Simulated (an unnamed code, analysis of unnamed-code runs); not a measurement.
# monolayer InSe with a Pt adatom (hollow): binding, spin and levels, part 2 of 2

Question: how strongly does the Pt adatom (hollow) bind to monolayer InSe, in which spin state, and does it put states into the gap? Model: a cell of 32 host atoms with 1 Pt put in, with vacuum above and below.

unnamed code; plane-wave PAW DFT, PBEsol; supercells relaxed in a periodic cell with vacuum, the primitive cell and the final single points with the Coulomb interaction cut along the normal.

So far, gap on the k-mesh (eV): step 4 (band edges against the vacuum level) 1.71.

### 5. Relaxing the neutral defect

Level of this step: plane-wave PAW DFT, PBEsol, fully periodic cell with vacuum; relaxation of a defect in a monolayer at fixed charge, a uniform background where charged; PAW set soft_1 (unnamed code).

Atoms start from random displacements, so no symmetry is imposed. The relaxation runs in a plain periodic cell, 22 Å high against 39 Å with the cut-off, with 19 Å between the perfect sheet and its image; that is cheaper, but a defect with a dipole feels the field of its images there. Several total moments are run in turn (0 without spin polarisation, the others held), because an open shell can settle in more than one spin state.

q0.relax_smeared/input.yaml

```yaml
crystal:
  lattice:
    - [16.06482884, 0.0, 0.0]
    - [-4.01620721, 11.07813701, 0.0]
    - [0.0, 0.0, 22.0]
  atoms:
    - { symbol: In, position: [-0.00120686, -0.00482746, 0.5144472] }
    - { symbol: In, position: [0.05954758, 0.23819031, 0.4855528] }
    - { symbol: Se, position: [0.10004561, 0.40018241, 0.57661131] }
    - { symbol: Se, position: [0.20829512, 0.33318044, 0.42338869] }
    - { symbol: In, position: [-0.00120686, 0.49517254, 0.5144472] }
    - { symbol: In, position: [0.05954758, 0.73819031, 0.4855528] }
    - { symbol: Se, position: [0.10004561, 0.90018241, 0.57661131] }
    - { symbol: Se, position: [0.20829512, 0.83318044, 0.42338869] }
    - { symbol: In, position: [0.24879314, -0.00482746, 0.5144472] }
    - { symbol: In, position: [0.30954758, 0.23819031, 0.4855528] }
    - { symbol: Se, position: [0.35004561, 0.40018241, 0.57661131] }
    - { symbol: Se, position: [0.45829512, 0.33318044, 0.42338869] }
    - { symbol: In, position: [0.24879314, 0.49517254, 0.5144472] }
    - { symbol: In, position: [0.30954758, 0.73819031, 0.4855528] }
    - { symbol: Se, position: [0.35004561, 0.90018241, 0.57661131] }
    - { symbol: Se, position: [0.45829512, 0.83318044, 0.42338869] }
    - { symbol: In, position: [0.49879314, -0.00482746, 0.5144472] }
    - { symbol: In, position: [0.55954758, 0.23819031, 0.4855528] }
    - { symbol: Se, position: [0.60004561, 0.40018241, 0.57661131] }
    - { symbol: Se, position: [0.70829512, 0.33318044, 0.42338869] }
    - { symbol: In, position: [0.49879314, 0.49517254, 0.5144472] }
    - { symbol: In, position: [0.55954758, 0.73819031, 0.4855528] }
    - { symbol: Se, position: [0.60004561, 0.90018241, 0.57661131] }
    - { symbol: Se, position: [0.70829512, 0.83318044, 0.42338869] }
    - { symbol: In, position: [0.74879314, -0.00482746, 0.5144472] }
    - { symbol: In, position: [0.80954758, 0.23819031, 0.4855528] }
    - { symbol: Se, position: [0.85004561, 0.40018241, 0.57661131] }
    - { symbol: Se, position: [0.95829512, 0.33318044, 0.42338869] }
    - { symbol: In, position: [0.74879314, 0.49517254, 0.5144472] }
    - { symbol: In, position: [0.80954758, 0.73819031, 0.4855528] }
    - { symbol: Se, position: [0.85004561, 0.90018241, 0.57661131] }
    - { symbol: Se, position: [0.95829512, 0.83318044, 0.42338869] }
    - { symbol: Pt, position: [0.476973, 0.157891, 0.64126686] }
basis:
  ecutwfc: 420
  xc_grid: 2
hamiltonian:
  xc: pbesol
  pseudopotentials: { kind: paw, paw: { folder: soft_1 }, xc_functional: pbe }
kpoints:
  mp_grid: { grid: [1, 2, 1] }
scf:
  occupations: { method: fermi_dirac, width: 0.01 }
  max_iter: 60
output:
  forces: true
relax:
  f_tol: 0.02
  max_steps: 80
  random_displacement: { amplitude: 0.03, seed: 4200 }
```

Launch:

```sh
$ dft run input.yaml --threads 32 --pin off --max-ram 84787MiB --backend cuda --events-out ev --progress --plain --runs-dir out --max-vram 78GiB
```

Numbers of over 12 decimals in the logs are rounded to 6 here.

What it wrote:

```text
[... repeated set-up lines and file paths are left out, and long positions are rounded to six places ...]
[...]
Crystal: 33 atoms, lattice volume = 3915.304 Å³
Basis set: ecut = 420 eV, 76521 PW (Γ), exchange–correlation on 216×160×300 points (8 copies of the dense FFT grid, shifted against one another)
Bands: 290, of which v1, the nominal top of the filled ones, is band 241 counted from 1 (240 counted from 0)
Symmetry: 1 space group operations
k-points: 2
[...]
SCF iter   1: F=—  HF=-187592.476072 eV  |F-HF|=—  |Δ(HF+E_count)|=         —  Δρ=1.48e-2  dr2=1.57e1  ethr=3.10e-3  ⟨swp⟩=7.0  Hψ=2463  notcnv=0  defer=16
[...]
SCF iter   2: F=—  HF=-187588.862610 eV  |F-HF|=—  |Δ(HF+E_count)|=    3.61e0  Δρ=1.73e-2  dr2=2.09e1  ethr=3.10e-3  ⟨swp⟩=3.0  Hψ=836  notcnv=0  defer=85
[...]
SCF 1 converged in 12 iterations: F = -187587.912159 eV  dr2 = 2.38e-6
[...]
relax step   1: F+E_penalty+E_count = -187587.91215937 eV  Δ(F+E_penalty+E_count) = +0.000e0 eV  max|allowed force component| = 1.731e0 eV/Å  Δτ_max = 0.0000 Å  (12 SCF iters, dr2 threshold 1.00e-5 eV, accepted)
[...]
relax step   2: F+E_penalty+E_count = -187588.60420647 eV  Δ(F+E_penalty+E_count) = -6.920e-1 eV  max|allowed force component| = 2.018e0 eV/Å  Δτ_max = 0.1949 Å  (7 SCF iters, dr2 threshold 1.00e-4 eV, accepted)
relax step   3: F+E_penalty+E_count = -187589.20074834 eV  Δ(F+E_penalty+E_count) = -5.965e-1 eV  max|allowed force component| = 2.083e0 eV/Å  Δτ_max = 0.1953 Å  (7 SCF iters, dr2 threshold 1.00e-4 eV, accepted)
relax step   6: F+E_penalty+E_count = -187590.53741476 eV  Δ(F+E_penalty+E_count) = -3.411e-1 eV  max|allowed force component| = 9.519e-1 eV/Å  Δτ_max = 0.1950 Å  (6 SCF iters, dr2 threshold 1.00e-4 eV, accepted)
relax step   9: F+E_penalty+E_count = -187591.47909721 eV  Δ(F+E_penalty+E_count) = -2.154e-1 eV  max|allowed force component| = 5.778e-1 eV/Å  Δτ_max = 0.1949 Å  (7 SCF iters, dr2 threshold 1.00e-4 eV, accepted)
relax step  12: F+E_penalty+E_count = -187591.72111326 eV  Δ(F+E_penalty+E_count) = -1.128e-2 eV  max|allowed force component| = 8.775e-2 eV/Å  Δτ_max = 0.2000 Å  (8 SCF iters, dr2 threshold 4.53e-6 eV, accepted)
[...]
relax step  15: F+E_penalty+E_count = -187591.73017863 eV  Δ(F+E_penalty+E_count) = -1.700e-8 eV  max|allowed force component| = 1.725e-2 eV/Å  Δτ_max = 0.0000 Å  (3 SCF iters, accepted)
[...]
--- Forces (eV/Å), atoms counted from 1 ---
  atom   1  In    -0.00847991    -0.00169661    -0.00514497
  atom   2  In    -0.00286650     0.00659470     0.00510763
  atom   3  Se    -0.00066376     0.00143477    -0.00878834
  atom   4  Se    -0.00605799    -0.00334746    -0.00887915
  atom   5  In     0.00038597    -0.00661287     0.00582024
  atom   6  In     0.00288618    -0.00659806    -0.00516416
  atom   7  Se     0.01045113     0.00461349     0.00530953
  atom   8  Se     0.00115233     0.00650112     0.00426249
  atom   9  In    -0.00280304    -0.00366179    -0.00975515
  atom  10  In    -0.00607779     0.00305990     0.01103274
  atom  11  Se     0.00516452     0.00204610    -0.00497321
  atom  12  Se     0.01643114     0.00115449    -0.00505904
  atom  13  In     0.00263843    -0.00288726     0.01057681
  atom  14  In    -0.00774836    -0.01183813     0.00342523
  atom  15  Se     0.00097515    -0.00619721    -0.00115491
  atom  16  Se     0.00177215     0.01294121     0.00182093
  atom  17  In     0.00247787    -0.00121959    -0.00542475
  atom  18  In    -0.01009142    -0.00141707    -0.00004429
  atom  19  Se    -0.00230111     0.01668179    -0.00167659
  atom  20  Se     0.00358696    -0.00322734    -0.00421197
  atom  21  In    -0.00358455    -0.00952895     0.01207461
  atom  22  In     0.00794936     0.00043573     0.00242254
  atom  23  Se    -0.01401521    -0.01133909     0.00194002
  atom  24  Se     0.00006367     0.00839284     0.00544354
  atom  25  In     0.00941660     0.00375105    -0.01724904
  atom  26  In    -0.00090836    -0.00477849     0.00524550
  atom  27  Se     0.00899778     0.00224618    -0.00475683
  atom  28  Se    -0.00193296     0.00288050     0.00012871
  atom  29  In    -0.00319996     0.00224897     0.00486286
  atom  30  In    -0.00392138    -0.00414141    -0.00017635
  atom  31  Se     0.00574421     0.00013250    -0.00032381
  atom  32  Se    -0.00203201     0.00301734     0.00357298
  atom  33  Pt    -0.00341333     0.00035462    -0.00026876
  max |Σ_I F_I| component: 4.95e-6 eV/Å
--- Relaxed structure (15 steps of the walk, 15 accepted, 0 SCFs on fresh bases) ---
  F+E_penalty+E_count = -187591.73017863 eV   max|allowed force component| = 1.725e-2 eV/Å
  atoms:
    - { symbol: In, position: [-0.001022, -0.002281, 0.515786] }
    - { symbol: In, position: [0.062796, 0.244976, 0.489152] }
    - { symbol: Se, position: [0.096160, 0.395599, 0.585501] }
    - { symbol: Se, position: [0.211176, 0.364158, 0.431473] }
    - { symbol: In, position: [-0.004975, 0.493358, 0.524529] }
    - { symbol: In, position: [0.061168, 0.738528, 0.498801] }
    - { symbol: Se, position: [0.102256, 0.913197, 0.582883] }
    - { symbol: Se, position: [0.209812, 0.830072, 0.435517] }
    - { symbol: In, position: [0.247431, 0.010160, 0.516212] }
    - { symbol: In, position: [0.309688, 0.249950, 0.484254] }
    - { symbol: Se, position: [0.349364, 0.396572, 0.581989] }
    - { symbol: Se, position: [0.454033, 0.354371, 0.416541] }
    - { symbol: In, position: [0.249600, 0.507219, 0.530642] }
    - { symbol: In, position: [0.317224, 0.755906, 0.504901] }
    - { symbol: Se, position: [0.370035, 0.959028, 0.580204] }
    - { symbol: Se, position: [0.447862, 0.790763, 0.425945] }
    - { symbol: In, position: [0.523639, -0.006107, 0.485740] }
    - { symbol: In, position: [0.554506, 0.229715, 0.448240] }
    - { symbol: Se, position: [0.579606, 0.352811, 0.582755] }
    - { symbol: Se, position: [0.719715, 0.357068, 0.420179] }
    - { symbol: In, position: [0.500158, 0.480194, 0.521787] }
    - { symbol: In, position: [0.562635, 0.722313, 0.492003] }
    - { symbol: Se, position: [0.600979, 0.905212, 0.570567] }
    - { symbol: Se, position: [0.707932, 0.814861, 0.425738] }
    - { symbol: In, position: [0.749886, -0.007287, 0.508497] }
    - { symbol: In, position: [0.808052, 0.238421, 0.481749] }
    - { symbol: Se, position: [0.841749, 0.382925, 0.580202] }
    - { symbol: Se, position: [0.962022, 0.343456, 0.428226] }
    - { symbol: In, position: [0.734756, 0.477433, 0.524186] }
    - { symbol: In, position: [0.805090, 0.727265, 0.497538] }
    - { symbol: Se, position: [0.849757, 0.908963, 0.578601] }
    - { symbol: Se, position: [0.953820, 0.818640, 0.433507] }
    - { symbol: Pt, position: [0.484214, 0.151122, 0.556469] }
```

It took 14 s on 1 × NVIDIA GB200 with 32 threads of Arm Neoverse V2, shared host; peak memory 1.9 GiB.

In the next tables energies count from the displaced start, and moves from the positions in the input.

Step by step:

```csv
step,energy less that of the first step (eV),largest force component (eV/Å)
1,0.0000,1.7306
2,-0.6920,2.0176
3,-1.2886,2.0831
4,-1.8524,1.8712
5,-2.2841,1.3765
6,-2.6253,0.9519
7,-2.9708,0.6116
8,-3.3515,0.5623
9,-3.5669,0.5778
10,-3.7099,0.3777
11,-3.7977,0.1594
12,-3.8090,0.0877
13,-3.8151,0.0768
14,-3.8180,0.0174
15,-3.8180,0.0172
```

The atoms that moved most (Å, from the sites as typed, ahead of the random displacement, the mean shift of all atoms taken out):

```
atom      dx      dy      dz  length
Pt33   0.139  -0.077  -1.865   1.872
In18  -0.051  -0.096  -0.820   0.827
In17   0.400  -0.017  -0.631   0.747
Se15   0.080   0.650   0.080   0.659
Se19  -0.142  -0.527   0.136   0.563
Se16  -0.002  -0.472   0.057   0.476
In14   0.048   0.194   0.426   0.471
 Se4  -0.082   0.341   0.178   0.393
```

Final coordinates:

```xyz
33
Lattice="16.0648 0.0000 0.0000 -4.0162 11.0781 0.0000 0.0000 0.0000 22.0000" Properties=species:S:1:pos:R:3
In   -0.0072   -0.0253   11.3474
In    0.0250    2.7139   10.7613
Se   -0.0440    4.3825   12.8810
Se    1.9300    4.0342    9.4923
In   -2.0613    5.4655   11.5397
In   -1.9834    8.1815   10.9736
Se   -2.0248   10.1166   12.8234
Se    0.0368    9.1956    9.5814
In    3.9341    0.1126   11.3566
In    3.9713    2.7690   10.6535
Se    4.0197    4.3933   12.8038
Se    5.8707    3.9258    9.1639
In    1.9727    5.6191   11.6741
In    2.0602    8.3741   11.1078
Se    2.0928   10.6243   12.7644
Se    4.0189    8.7601    9.3707
In    8.4367   -0.0677   10.6863
In    7.9855    2.5448    9.8613
Se    7.8944    3.9085   12.8207
Se   10.1281    3.9557    9.2440
In    6.1064    5.3196   11.4794
In    6.1378    8.0018   10.8240
Se    6.0191   10.0280   12.5525
Se    8.1001    9.0271    9.3663
In   12.0761   -0.0808   11.1870
In   12.0236    2.6412   10.5985
Se   11.9846    4.2422   12.7644
Se   14.0753    3.8049    9.4211
In    9.8863    5.2890   11.5322
In   10.0128    8.0567   10.9459
Se   10.0007   10.0696   12.7292
Se   12.0351    9.0690    9.5372
Pt    7.1718    1.6741   12.2423
```

All neutral relaxations:

```csv
moment (μB),filling,outcome,structures computed,largest displacement from the input (Å),added thickness (Å),time
0,smeared,converged,15,1.87,0.35,14 s
2,smeared,converged,18,2.23,0.53,52 s
```

With the common shift of the atoms taken out, the largest displacement is 1.87 Å, and the sheet with its defect is 0.35 Å thicker than the perfect one.

The adatom ends 0.64 Å below the sheet's highest atom, with Se19 at 2.42 Å, Se15 at 2.44 Å, In17 at 2.66 Å and In18 at 2.66 Å nearest.

### 6. Energies and states on the vacuum scale

Single points with the cut-off give energies without the images along the normal, and levels against the vacuum; the images in the plane remain.

The cell differs from the one that the last finished run ended in (c 22.000 → 39.000 Å).

q0.point.pbesol/input.yaml

```yaml
crystal:
  lattice:
    - [16.06482884, 0.0, 0.0]
    - [-4.01620721, 11.07813701, 0.0]
    - [0.0, 0.0, 39.0]
  atoms:
    - { symbol: In, position: [-0.00102201, -0.00228059, 0.50890502] }
    - { symbol: In, position: [0.06279626, 0.24497591, 0.49388071] }
[... 8 atom lines left out ...]
    - { symbol: Se, position: [0.34936359, 0.39657154, 0.54624993] }
[... 3 atom lines left out ...]
    - { symbol: Se, position: [0.37003454, 0.95902766, 0.54524301] }
[... 1 atom line left out ...]
    - { symbol: In, position: [0.52363942, -0.00610695, 0.49195617] }
[... 1 atom line left out ...]
    - { symbol: Se, position: [0.57960579, 0.3528113, 0.54668236] }
[... 3 atom lines left out ...]
    - { symbol: Se, position: [0.60097916, 0.90521198, 0.53980718] }
[... 9 atom lines left out ...]
    - { symbol: Pt, position: [0.48421393, 0.15112168, 0.53185436] }
  periodic: [true, true, false]
basis:
  ecutwfc: 420
  xc_grid: 2
hamiltonian:
  xc: pbesol
  pseudopotentials: { kind: paw, paw: { folder: soft_1 }, xc_functional: pbe }
kpoints:
  mp_grid: { grid: [1, 2, 1] }
scf:
  occupations: { method: fermi_dirac, width: 0.01 }
  max_iter: 60
output:
  forces: true
  eigenvalues: true
  eigenstates: { localisation: true }
  populations: true
  band_densities: [{ bands: [v1, v1] }, { bands: [c1, c1] }]
  dos: { e_range: [-4, 4], de: 0.05, method: smearing }
  write_density: true
  write_potential: true
  volumetric_format: npy
checkpoint:
  write: "../q0.point.pbesol.run"
  compress: false
  write_wavefunctions: false
  write_every: 100000
```

What it wrote:

```text
[...]
Crystal: 33 atoms, lattice volume = 6940.767 Å³
Basis set: ecut = 420 eV, 135663 PW (Γ), exchange–correlation on 216×160×540 points (8 copies of the dense FFT grid, shifted against one another)
Bands: 290, of which v1, the nominal top of the filled ones, is band 241 counted from 1 (240 counted from 0)
[...]
k-points: 2
[...]
SCF iter   2: F=—  HF=-187592.220666 eV  |F-HF|=—  |Δ(HF+E_count)|=    4.05e0  Δρ=5.42e-3  dr2=2.52e0  ethr=3.10e-3  ⟨swp⟩=5.0  Hψ=1319  notcnv=0  defer=87
[...]
SCF iter  12: F=—  HF=-187591.730023 eV  |F-HF|=—  |Δ(HF+E_count)|=   5.73e-7  Δρ=1.28e-6  dr2=2.25e-7  ethr=2.85e-10  ⟨swp⟩=3.5  Hψ=979  notcnv=0  defer=87
SCF iter  13: F=-187591.730023 eV  HF=-187591.730023 eV  |F-HF|=5.88e-9  |Δ(HF+E_count)|=   1.24e-7  Δρ=5.70e-7  dr2=4.05e-8  ethr=2.07e-11  ⟨swp⟩=38.0  Hψ=7440  notcnv=0
SCF 1 converged in 13 iterations: F = -187591.730023 eV  dr2 = 4.05e-8
[...]
SCF converged after 13 iterations
[...]
--- Löwdin populations: 33 sites ---
[...]
spilling = 0.002579 (of n_electrons = 482.000000)
--- Band densities, each state counted as filled ---
[...]
```

Wall time 7.7 s (1 × NVIDIA GB200 with 32 threads); peak memory 4.1 GiB.

With the cut-off the largest force on the relaxed structure is 0.019 eV/Å, so the structure stays at rest.

From eigenstates.tsv, first k-point; energies on the run's zero. The participation number counts the atoms that a state is spread over, of 33; bands count from 0.

```csv
spin,band,energy (eV),occupation,participation,largest share on,share
both,235,-6.176,2.00,8.2,Pt33,0.30
both,236,-6.046,2.00,14.5,Pt33,0.13
both,237,-5.797,2.00,6.9,Pt33,0.34
both,238,-5.759,2.00,21.5,Se15,0.09
both,239,-5.581,2.00,21.4,Se7,0.07
both,240,-5.348,2.00,9.5,Pt33,0.24
both,241,-3.732,0.00,22.5,In18,0.10
both,242,-3.663,0.00,19.7,In29,0.11
both,243,-3.510,0.00,17.7,In14,0.14
both,244,-3.431,0.00,25.8,In17,0.07
both,245,-3.328,0.00,23.9,In26,0.08
```

Under PBEsol at the first k-point of a 1×2×1 Γ-centred mesh, the highest filled state is spread over 9 of 33 atoms, and the lowest empty one, 1.62 eV above it, is spread over 23 of 33 atoms.

Formation energy from total energies, with Pt (fcc) as references:

| total moment (μB) | formation energy (eV) |
| --- | --- |
| 0 | 1.41 |
| 2 | 2.41 |

### 7. Results

```
valence top of the perfect sheet below vacuum                               : 5.43 eV
gap of the perfect sheet (PBEsol), on this mesh alone                       : 1.71 eV
largest displacement, common shift taken out                                : 1.87 Å
height of the adatom over the sheet's highest atom                          : -0.64 Å
shortest bond of the adatom                                                 : Se 2.42 Å
formation energy, elements as references (PBEsol)                           : 1.41 eV
moment of the lowest state among those obtained                             : 0 μB
levels over 0.1 eV inside the gap, on about a quarter of the atoms or fewer : 0
```

**Reading.** Under PBEsol the neutral adatom costs 1.41 eV against the perfect sheet and the elements' reference phases, lowest with the moment held at 0 μB; the state with 2 μB lies 1.00 eV higher. The two ended in unlike structures (atoms up to 1.4 Å apart), and neither moment was tried on the other's structure, so this difference is not that of the spin alone. A positive value against the bulk element means that adatoms would rather gather into the element's own phase than spread over the sheet. At the first k-point no level inside the gap and clear of its edges is confined to about a quarter of the atoms or fewer. Keep in mind: the images lie 11.8 Å apart in the plane; semilocal functionals make the gap too small and spread bound carriers; Kohn–Sham levels are not transition levels, and excitons, strong in sheets, are left out; spin–orbit coupling, which matters for the heavy atoms here, is left out; a free-standing sheet, no substrate.

[Logs are printed without paths, hosts, clocks, repeated set-up lines and the standing remarks that a program may print on its own settings, such as how far it seeks lower states.]

[Hosts, paths, dates, database ids (printed as entryN), source tags and the programs' standing remarks are cut or masked in the printed files.]

[Maps of the electrostatic potential energy from the unnamed code leave out the sawtooth potential of an applied field or a dipole correction, so their vacuum need not be flat.]
